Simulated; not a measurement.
# The vacancy V_N in AlN (P6_3mc) at charge 0, part 3 of 3

Aim: the structure, spin and electronic states of V_N in AlN (P6_3mc) with charge 0. The model is a cell of 128 host atoms with 1 N taken out.

Plane-wave PAW DFT, PBEsol and HSE06; relaxation and single points of a defect supercell.

So far, integral of the absolute spin density (μB): step 4 (single point on the relaxed structure) 1.08.

### 6. Single point, HSE06

Level of this step: plane-wave PAW DFT, HSE06; single point of a supercell; PAW set soft_1.

Exact exchange opens the gap and lessens the self-interaction that spreads bound carriers; this run is a single point, since a relaxation would cost many times more. This run also reports how far each state near the gap is spread, and the spin density at the nuclei.

The sampling is now the zone centre alone.

q0_M1.hyb/input.yaml reads:

```yaml
crystal:
  checkpoint: "../q0_M1.relax.run"
  host: checkpoint
basis:
  ecutwfc: 420
  xc_grid: 2
hamiltonian:
  xc: hse06
  pseudopotentials: { kind: paw, paw: { folder: soft_1 } }
kpoints:
  mp_grid: { grid: [1, 1, 1] }
magnetization:
  spin_polarized: true
  initial_magnetization: 1
  spin_locking: { lock_magnetization: hard }
scf:
  occupations: { method: fixed }
  max_iter: 60
output:
  forces: true
  charged_corrections:
    epsilon: [4.49, 4.49, 4.72]
    static_epsilon: [8.15, 8.15, 9.65]
    defect_position: [0.553575, 0.636908, 0.75]
  eigenvalues: true
  eigenstates: { localisation: true }
  populations: true
  efg: {}
  write_density: true
  write_potential: true
  volumetric_format: npy
checkpoint:
  read: "../q0_M1.relax.run"
  write: "../q0_M1.hyb.run"
  compress: false
  write_wavefunctions: false
  write_every: 100000
```

Run with:

```console
$ dft run input.yaml --threads 8 --pin off --max-ram 18841MiB --backend cpu --events-out ev --progress --plain --runs-dir out
```

Numbers of over 12 decimals in the logs are rounded to 6 here.

Output:

```text
[...]
Warning: checkpoint.read: hamiltonian.xc differs: saved pbesol, current hse06; the SCF iterates under this deck's functional from the saved state
[...]
exact exchange: scf.exx.singularity resolves to wigner_seitz, which cuts the screened interaction at the faces of the exchange supercell's Wigner-Seitz cell, so that each pair interacts once, at the shortest of its separations (the periodic images that this [...]
[...]
davidson cushion auto → on  (no smearing: the cushion is to keep the highest requested band from converging to the state above it; pin scf.eigensolver.cushion to override)
Crystal: 127 atoms, lattice volume = 1338.931 Å³
Basis set: ecut = 420 eV, 26161 PW (Γ), exchange–correlation on 200×200×160 points (8 copies of the dense FFT grid, shifted against one another)
Bands: 381, of which v1, the nominal top of the filled ones, is band 254 counted from 1 (253 counted from 0)
Symmetry: 1 space group operations
[...]
atom 124  N  V_zz =    +1.220561   η = 0.2519   by run symmetry: allowed
[...]
--- Band table (eV) ---
[...]
--- Löwdin populations: 127 sites ---
  site symbol       q [e]    m [muB]
     0     Al      1.8804    -0.0000
     1     Al      1.8809    -0.0005
[...]
50     Al      2.1429     0.1746
[...]
54     Al      2.1383     0.1205
[...]
89      N      6.0338    -0.0025
[...]
93      N      6.0352    -0.0013
[...]
101     Al      2.1530     0.1278
[...]
105      N      6.0358     0.0046
[...]
108      N      6.0399     0.0051
  [... 4 atoms left out ...]
   113     Al      1.9033     0.0095
  [... 2 atoms left out ...]
   116     Al      2.1585     0.2080
  [... 6 atoms left out ...]
   123      N      6.0323    -0.0035
  [... 3 atoms left out ...]
  spilling = 0.008523 (of n_electrons = 507.000000)
[key lines of the parts left out:]
Magnetization: 1.0000 μB (254.0000 up, 253.0000 down)
Free energy (F): -58791.170914 eV
Fermi energy:    9.864612 (↑ 9.864612, ↓ 6.636655) eV
```

It took 7.9 min on 8 threads of Arm Neoverse V1, shared host; peak memory 5.2 GiB; 60 min of CPU time.

Under HSE06 at the zone centre alone the largest force component on this structure is 0.20 eV/Å, so it isn't at rest in these settings.

Under HSE06 at the zone centre alone, the highest filled state is spin up, spread over 11 of 127 atoms, and the lowest empty one, 1.65 eV above it, is spin up, spread over 13 of 127 atoms.

The largest moments in the atoms' spheres: N32 0.04, N126 0.03, N107 0.03, Al117 0.03, N59 0.02, Al51 0.02 μB.

Contact couplings A = (2/3) μ0 ge μB gN μN ρs / (2S h), for each element's most abundant magnetic isotope:

```tsv
atom	isotope	distance from the centre (Å)	contact spin density (e/Å³)	A (MHz)
Al117	27Al	1.90	1.43	247.7
Al51	27Al	1.90	1.14	196.8
Al55	27Al	1.85	0.881	152.3
Al102	27Al	1.81	0.427	73.8
N32	14N	3.16	0.533	25.5
```

Spin density in the ab plane at fractional z = 0.750, through the centre, with atoms of Al and N within 0.45 Å of it.

Ten even steps from '0' (-0.72 × 1e-2 e/Å³) to '9' (5.97 × 1e-2 e/Å³), each cell a mean:
```
11111111111111111111111111111111111111111
11111111111111111111111111111111111111111
11111111111111111111111111111111111111111
11111111111111111111111111111111111111111
11111111111111111111111111111111111111111
11111111111111111111100001111111111111111
11111111111111111112210012321122111111111
11111111111111111245420025741197332111111
11111111111111112579840038951143111111111
11111111111111112479840025311111111111111
11111111111111111112220011111111111111111
11111111111111111111110011111111111111111
11111111111111111111101111111111111111111
11111111111111111111111111111111111111111
11111111111111111111111111111111111111111
11111111111111111111111111111111111111111
11111111111111111111111111111111111111111
11111111111111111111111111111111111111111
11111111111111111111111111111111111111111
11111111111111111111111111111111111111111
11111111111111111111111111111111111111111
11111111111111111111111111111111111111111
11111111111111111111111111111111111111111
11111111111111111111111111111111111111111
```
Columns run along a (14.7 Å), rows up along b (14.7 Å). Atoms in or near the plane, at fractional coordinates: Al at (0.21, 0.29), Al at (0.46, 0.04), Al at (0.17, 0.08), Al at (0.42, 0.33), N at (0.05, 0.14), N at (0.30, 0.39), N at (0.01, 0.43), N at (0.26, 0.18), Al at (0.21, 0.79), Al at (0.45, 0.54), Al at (0.17, 0.58), Al at (0.42, 0.83), N at (0.05, 0.64), N at (0.30, 0.89) and more.

### 7. Single point

Exact exchange opens the gap and lessens the self-interaction that spreads bound carriers; this run is a single point, since a relaxation would cost many times more.

The sampling is now one point at (¼, ¼, ¼).

q0_M1.hybq/input.yaml, as its differences from q0_M1.hyb/input.yaml of step 6:

```diff
@@ -10,3 +10,3 @@
 kpoints:
-  mp_grid: { grid: [1, 1, 1] }
+  mp_grid: { grid: [1, 1, 1], shift: [0.25, 0.25, 0.25] }
 magnetization:
@@ -25,11 +25,5 @@
   eigenvalues: true
-  eigenstates: { localisation: true }
-  populations: true
-  efg: {}
-  write_density: true
-  write_potential: true
-  volumetric_format: npy
 checkpoint:
   read: "../q0_M1.relax.run"
-  write: "../q0_M1.hyb.run"
+  write: "../q0_M1.hybq.run"
   compress: false
```

Output:

```text
[...]
Warning: kpoints.mp_grid.shift: disabling space-group detection — at a shift other than 0 and half a step a hybrid functional's run that is held to the crystal's symmetry can end above its lowest state, and by default nothing tells of it, so the full k-mesh [...]
[...]
Crystal: 127 atoms, lattice volume = 1338.931 Å³
Basis set: ecut = 420 eV, 26161 PW (Γ), exchange–correlation on 200×200×160 points (8 copies of the dense FFT grid, shifted against one another)
Bands: 381, of which v1, the nominal top of the filled ones, is band 254 counted from 1 (253 counted from 0)
Symmetry: 1 space group operations
k-points: 1
[...]
SCF iter   2: F=—  HF=-58762.566560 eV  |F-HF|=—  |Δ(HF+E_count)|=   4.04e-1  Δρ=9.42e-4 (↑9.42e-4 ↓9.30e-4)  dr2=5.84e-2  dr2_m=8.89e-5  M=1.000 μB ∫|m|=1.093 μB  β_m=0.33  ethr=1.34e-5  ⟨swp⟩=5.0  Hψ=3963  notcnv=0
[...]
--- Forces (eV/Å), atoms counted from 1 ---
  atom   1  Al     0.00081989    -0.00076484     0.00262855
  atom   2  Al     0.00898675     0.00097577     0.00582627
  [... 48 atoms left out ...]
  atom  51  Al    -0.03352044    -0.04497454    -0.15579624
  [... 3 atoms left out ...]
  atom  55  Al    -0.01526958    -0.19242112    -0.00351537
  [... 34 atoms left out ...]
  atom  90  N      0.00250349    -0.02308226    -0.01375536
  [... 3 atoms left out ...]
  atom  94  N     -0.00835284    -0.00760374     0.01068560
  [... 7 atoms left out ...]
  atom 102  Al     0.08425610     0.14377670     0.09909337
  [... 3 atoms left out ...]
  atom 106  N     -0.00798333    -0.03333327    -0.02998790
  [... 2 atoms left out ...]
  atom 109  N     -0.00216606    -0.03334372     0.03482198
  [... 4 atoms left out ...]
  atom 114  Al     0.01354424     0.01614705     0.02045718
  [... 2 atoms left out ...]
  atom 117  Al    -0.08786042     0.12563611     0.06354471
  [... 6 atoms left out ...]
  atom 124  N      0.00197293     0.02300486    -0.01026490
  [... 3 atoms left out ...]
  max |Σ_I F_I| component: 8.80e-5 eV/Å
--- Band table (eV) ---
[...]
[key lines of the parts left out:]
Magnetization: 1.0000 μB (254.0000 up, 253.0000 down)
Free energy (F): -58792.206015 eV
Fermi energy:    9.803023 (↑ 9.803023, ↓ 6.772627) eV
```

Run time: 20 min. Hardware: 8 threads; peak memory 8.1 GiB.

Under HSE06 at one point at (¼, ¼, ¼) the largest force component on this structure is 0.19 eV/Å, so it isn't at rest in these settings. Filled and empty levels lie 1.62 eV apart, against 0.70 eV under PBEsol at the same k-points.

The largest moments in the atoms' spheres: N32 0.04, Al117 0.03, N126 0.03, N107 0.03, Al51 0.02, N108 0.02 μB.

From the caveats of place-levels on the HSE06 run of this state at one point at (¼, ¼, ¼), each cut to its opening words:

- charge 0 (1 μB): flagged: stability check not made

### 8. Summary of results

- charge: 0
- total moment: 1.00 μB, locked in the input
- energy gained in the first finished relaxation of this state as set up: 2.21 eV, from the randomly displaced start
- largest displacement from the ideal sites (PBEsol): 0.11 Å
- atoms nearest to the centre (PBEsol): Al 1.81, Al 1.85, Al 1.90, Al 1.90, N 3.00, N 3.02, N 3.06, N 3.06, N 3.06, Al 3.07 Å
- largest moment in an atom's sphere (PBEsol, zone centre alone): 0.04 μB on N32, 3.2 Å from the centre
- highest filled state at the first k-point (PBEsol, one point at (¼, ¼, ¼)): spin up, spread over 12 of 127 atoms
- lowest empty state at the first k-point (PBEsol, one point at (¼, ¼, ¼)): 0.70 eV above it, spin down, spread over 13 of 127 atoms
- largest moment in an atom's sphere (PBEsol, one point at (¼, ¼, ¼)): 0.04 μB on N32, 3.2 Å from the centre
- largest contact hyperfine coupling (PBEsol, one point at (¼, ¼, ¼)): 292 MHz (27Al, Al117)
- largest moment in an atom's sphere (PBEsol, 2×2×2 shifted mesh): 0.04 μB on N32, 3.2 Å from the centre
- highest filled state at the first k-point (HSE06, zone centre alone): spin up, spread over 11 of 127 atoms
- lowest empty state at the first k-point (HSE06, zone centre alone): 1.65 eV above it, spin up, spread over 13 of 127 atoms
- largest moment in an atom's sphere (HSE06, zone centre alone): 0.04 μB on N32, 3.2 Å from the centre
- largest moment in an atom's sphere (HSE06, one point at (¼, ¼, ¼)): 0.04 μB on N32, 3.2 Å from the centre

What this shows: At charge 0 the cell relaxes by 2.21 eV from its start (a figure that depends in part on that start) in its first finished relaxation; after the last one (PBEsol) atoms stand up to 0.11 Å from the ideal sites; at the first k-point (PBEsol, one point at (¼, ¼, ¼)) the highest filled state is spread over 12 of 127 atoms and the lowest empty one lies 0.70 eV above it. place-levels (HSE06) holds charge 0 at 1 μB, and puts (+1/0) at 4.24 eV above the valence top, with a gap of 5.54 eV. The energy fell by 2.206 eV from the randomly displaced start; against the sites as typed, Al117 ends farthest off, by 0.11 Å, once the mean shift is taken out. Under PBEsol at a 2×2×2 shifted mesh the largest force component on this structure is 0.10 eV/Å, so it isn't at rest in these settings. Under HSE06 at the zone centre alone the largest force component on this structure is 0.20 eV/Å, so it isn't at rest in these settings. Limits (PBEsol results): one k-point off the zone centre stands for the whole zone; PBEsol makes the gap too small and tends to spread out bound carriers.

[Logs are printed without paths, hosts, clocks, repeated set-up lines and the standing remarks that a program may print on its own settings, such as how far it seeks lower states.]

[Hosts, paths, dates, database ids (printed as entryN), source tags and the programs' standing remarks are cut or masked in the printed files.]

[A defect's name tells the site on which it was built; relaxed atoms can leave that site.]

[For some hosts the program warned that the k-mesh of the response run may be too coarse for force constants and the static dielectric constant; such warnings are not shown here.]
